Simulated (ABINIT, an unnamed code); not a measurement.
**YB6 (Pm-3m): zone-centre phonons**

Aim: the zone-centre modes of YB6 (Pm-3m).

Calculated with ABINIT 10.8.3; DFT LDA, scalar-relativistic, plane waves, JTH PAW pseudopotentials.

The database entry behind the starting cell differs from later determinations by our own check (about 0.3 % long, ideal inner coordinate), so it need not match the best structure at ambient conditions.

### 1. The starting structure

Symmetry: Pm-3m, No. 221, cubic system. The conventional cell has a = 4.041 Å, b = 4.041 Å, c = 4.041 Å, α = 90.00°, β = 90.00°, γ = 90.00°. Nearest to Y lie 24 B at 2.97 Å. Nearest to B lie 6 B at 1.61 to 2.43 Å and 4 Y at 2.97 Å. Farther neighbours are not listed.

### 2. Relaxing the cell and atoms

The harmonic expansion needs vanishing forces, and a free crystal bears no stress, so cell and atoms are brought to rest. Stress is more sensitive to the basis than forces are: the last 3 Ha under the cutoff are smoothed with ecutsm, and the cutoff is raised above that of the later runs.

The starting cell comes from a relaxation made beforehand in the unnamed code (LDA, PAW).

File relax.abi:

```
# relaxation
ionmov 2
optcell 2
dilatmx 1.08
ntime 40
tolmxf 1.0d-05
tolvrs 1.0d-14
prtwf 0
prtden 0
chksymtnons 0

# basis, mesh and filling
ecut 24.0
ecutsm 3.0
pawecutdg 48.0
ngkpt 6 6 6
nshiftk 1
shiftk 0.0 0.0 0.0
istwfk *1
occopt 7
tsmear 0.01
nband 22
nstep 100
diemac 1000000.0
prtebands 0
prtgsr 0

# cell and atoms
acell 7.636515118 7.636515118 7.636515118
rprim 
    1.0 0.0 0.0
    0.0 1.0 0.0
    0.0 0.0 1.0
ntypat 2
znucl 39 5
natom 7
typat 1 2 2 2 2 2 2
xred 
    0.0 0.0 0.0
    0.1990828331 0.5 0.5
    0.5 0.1990828331 0.5
    0.8009171669 0.5 0.5
    0.5 0.8009171669 0.5
    0.5 0.5 0.1990828331
    0.5 0.5 0.8009171669
pp_dirpath "./pseudo"
pseudos "Y.xml, B.xml"
```

Run with:

```bash
$ OMP_NUM_THREADS=1 mpirun -n 4 abinit relax.abi > relax.log
```

Numbers of over 12 decimals in the logs are rounded to 6 here.

relax.abo, the main output file:

```text
[banners, grids, parts of the stress and lines that vanish by symmetry left out]
- input  file    -> relax.abi
- output file    -> relax.abo
- root for input  files -> relaxi
[...]
Symmetries : space group Pm -3 m (#221); Bravais cP (primitive cubic)
[...]
mpw =        3178          nfft =       64000          nkpt =          20
[...]
== DATASET  1 ==================================================================
[...]
cutoff_energies: {ecut:  24.0, pawecutdg:  48.0, }
[...]
ETOT  1  -56.406248509150    -5.641E+01 4.837E-02 4.136E+01
 ETOT  2  -56.247579437363     1.587E-01 1.817E-02 2.747E+00
 ETOT  3  -56.232809314034     1.477E-02 1.273E-02 1.999E-01
 ETOT  4  -56.232947598505    -1.383E-04 3.212E-03 1.006E-02
 ETOT  5  -56.232928278125     1.932E-05 1.524E-03 9.413E-04
[...]
At SCF step   15       nres2   =  1.97E-16 < tolvrs=  1.00E-14 =>converged.
[...]
sigma(1 1)= -4.18501598E-06  sigma(3 2)=  0.00000000E+00
  sigma(2 2)= -4.18501598E-06  sigma(3 1)=  0.00000000E+00
  sigma(3 3)= -4.18501598E-06  sigma(2 1)=  0.00000000E+00
[...]
convergence: {deltae:  4.263E-13, res2:  1.970E-16, residm:  2.432E-05, diffor: null, }
etotal    :  -5.62329280E+01
[...]
ETOT  1  -56.232933374822    -5.623E+01 2.238E-05 7.088E-04
[...]
At SCF step   11       nres2   =  2.99E-16 < tolvrs=  1.00E-14 =>converged.
[...]
sigma(1 1)= -9.25885842E-07  sigma(3 2)=  0.00000000E+00
  sigma(2 2)= -9.25885842E-07  sigma(3 1)=  0.00000000E+00
  sigma(3 3)= -9.25885842E-07  sigma(2 1)=  0.00000000E+00
[...]
convergence: {deltae:  5.613E-13, res2:  2.988E-16, residm:  2.145E-05, diffor: null, }
etotal    :  -5.62329307E+01
[...]
ETOT  1  -56.232930891170    -5.623E+01 1.764E-05 3.792E-05
[...]
ETOT  9  -56.232930754977     7.461E-13 1.454E-05 2.024E-14
 ETOT 10  -56.232930754977     1.705E-13 7.019E-06 1.168E-15
 At SCF step   10       nres2   =  1.17E-15 < tolvrs=  1.00E-14 =>converged.
[...]
sigma(1 1)= -9.88203460E-08  sigma(3 2)=  0.00000000E+00
  sigma(2 2)= -9.88203460E-08  sigma(3 1)=  0.00000000E+00
  sigma(3 3)= -9.88203460E-08  sigma(2 1)=  0.00000000E+00
[...]
convergence: {deltae:  1.705E-13, res2:  1.168E-15, residm:  7.019E-06, diffor: null, }
etotal    :  -5.62329308E+01
[...]
At Broyd/MD step   3, gradients are converged :
[...]
sigma(1 1)= -9.88203460E-08  sigma(3 2)=  0.00000000E+00
  sigma(2 2)= -9.88203460E-08  sigma(3 1)=  0.00000000E+00
  sigma(3 3)= -9.88203460E-08  sigma(2 1)=  0.00000000E+00
[...]
- sigma(1 1)= -2.90739496E-03  sigma(3 2)=  0.00000000E+00
- sigma(2 2)= -2.90739496E-03  sigma(3 1)=  0.00000000E+00
- sigma(3 3)= -2.90739496E-03  sigma(2 1)=  0.00000000E+00
[...]
fcart     -0.0000000000E+00 -0.0000000000E+00 -0.0000000000E+00
           strten     -9.8820346011E-08 -9.8820346014E-08 -9.8820346021E-08
================================================================================

[key lines of the parts left out:]
pressure_GPa:   2.9074E-03
Total energy DC (eV): -9.60407540136305E+04
```

The job ended after 36 s (4 MPI ranks of AMD EPYC 9R14 (Zen 4), shared host).

Little changed from the start: no atom moved by 0.005 Å and no cell edge by 0.1 %.

Read from the output:

```
volume per atom   : 9.432 Å³
pressure          : 0.002907 GPa
gap on the k-mesh : 0 eV
```

### 3. Ground state

First-order wavefunctions inherit every error of the ground state, hence the very tight tolvrs. Occupations are smeared.

File gs.abi:

```
# ground state
tolvrs 1.0d-16
prtden 1
prtwf 1

# basis, mesh and filling
ecut 18.0
pawecutdg 36.0
ngkpt 6 6 6
nshiftk 1
shiftk 0.0 0.0 0.0
istwfk *1
occopt 7
tsmear 0.01
nband 22
nstep 100
diemac 1000000.0
prtebands 0
prtgsr 0

# cell and atoms
acell 7.637732909 7.637732909 7.637732909
rprim 
    1.0 0.0 0.0
    0.0 1.0 0.0
    0.0 0.0 1.0
ntypat 2
znucl 39 5
natom 7
typat 1 2 2 2 2 2 2
xred 
    0.0 0.0 0.0
    0.1989556300 0.5 0.5
    0.5 0.1989556300 0.5
    0.8010443699 0.5 0.5
    0.5 0.8010443699 0.5
    0.5 0.5 0.1989556300
    0.5 0.5 0.8010443699
pp_dirpath "./pseudo"
pseudos "Y.xml, B.xml"
```

Run with:

```bash
$ OMP_NUM_THREADS=1 mpirun -n 4 abinit gs.abi > gs.log
```

gs.abo, the main output file:

```text
[banners, grids, parts of the stress and lines that vanish by symmetry left out]
- input  file    -> gs.abi
- output file    -> gs.abo
- root for input  files -> gsi
[...]
Symmetries : space group Pm -3 m (#221); Bravais cP (primitive cubic)
[...]
mpw =        1647          nfft =       27000          nkpt =          20
[...]
== DATASET  1 ==================================================================
[...]
cutoff_energies: {ecut:  18.0, pawecutdg:  36.0, }
[...]
ETOT  1  -56.340801838236    -5.634E+01 1.843E-01 2.401E+01
 ETOT  2  -56.247529922249     9.327E-02 1.676E-02 1.892E+00
 ETOT  3  -56.231793791870     1.574E-02 9.485E-03 1.553E-01
 ETOT  4  -56.231695397927     9.839E-05 1.976E-03 8.990E-03
 ETOT  5  -56.231671192272     2.421E-05 1.093E-03 5.149E-04
[...]
ETOT 15  -56.231670957206     8.740E-13 6.679E-05 7.184E-16
 ETOT 16  -56.231670957207    -1.215E-12 6.565E-05 1.447E-17
 At SCF step   16       nres2   =  1.45E-17 < tolvrs=  1.00E-16 =>converged.
[...]
sigma(1 1)=  7.87217046E-06  sigma(3 2)=  0.00000000E+00
  sigma(2 2)=  7.87217046E-06  sigma(3 1)=  0.00000000E+00
  sigma(3 3)=  7.87217046E-06  sigma(2 1)=  0.00000000E+00
[...]
convergence: {deltae: -1.215E-12, res2:  1.447E-17, residm:  6.565E-05, diffor: null, }
etotal    :  -5.62316710E+01
[...]
sigma(1 1)=  7.87217046E-06  sigma(3 2)=  0.00000000E+00
  sigma(2 2)=  7.87217046E-06  sigma(3 1)=  0.00000000E+00
  sigma(3 3)=  7.87217046E-06  sigma(2 1)=  0.00000000E+00
[...]
- sigma(1 1)=  2.31607251E-01  sigma(3 2)=  0.00000000E+00
- sigma(2 2)=  2.31607251E-01  sigma(3 1)=  0.00000000E+00
- sigma(3 3)=  2.31607251E-01  sigma(2 1)=  0.00000000E+00
[...]
fcart     -0.0000000000E+00 -0.0000000000E+00 -0.0000000000E+00
           strten      7.8721704552E-06  7.8721704552E-06  7.8721704552E-06
================================================================================

[key lines of the parts left out:]
pressure_GPa:  -2.3161E-01
Total energy DC (eV): -9.60407197327868E+04
```

Wall time 9.2 s (4 MPI ranks); 36 s of CPU time.

Numbers from this step:

- pressure: -0.2316 GPa

The cell stands at -0.23 GPa: the relaxation ran with a smoothed and higher cutoff, and the difference is a stress of the finite basis.

(Part 1 of 3 ends here.)

[Host names and launcher messages were left out of these logs when they were recorded.]

[Logs are printed without paths, hosts, clocks, repeated set-up lines and the standing remarks that a program may print on its own settings, such as how far it seeks lower states.]

[Hosts, paths, dates, database ids (printed as entryN), source tags and the programs' standing remarks are cut or masked in the printed files.]
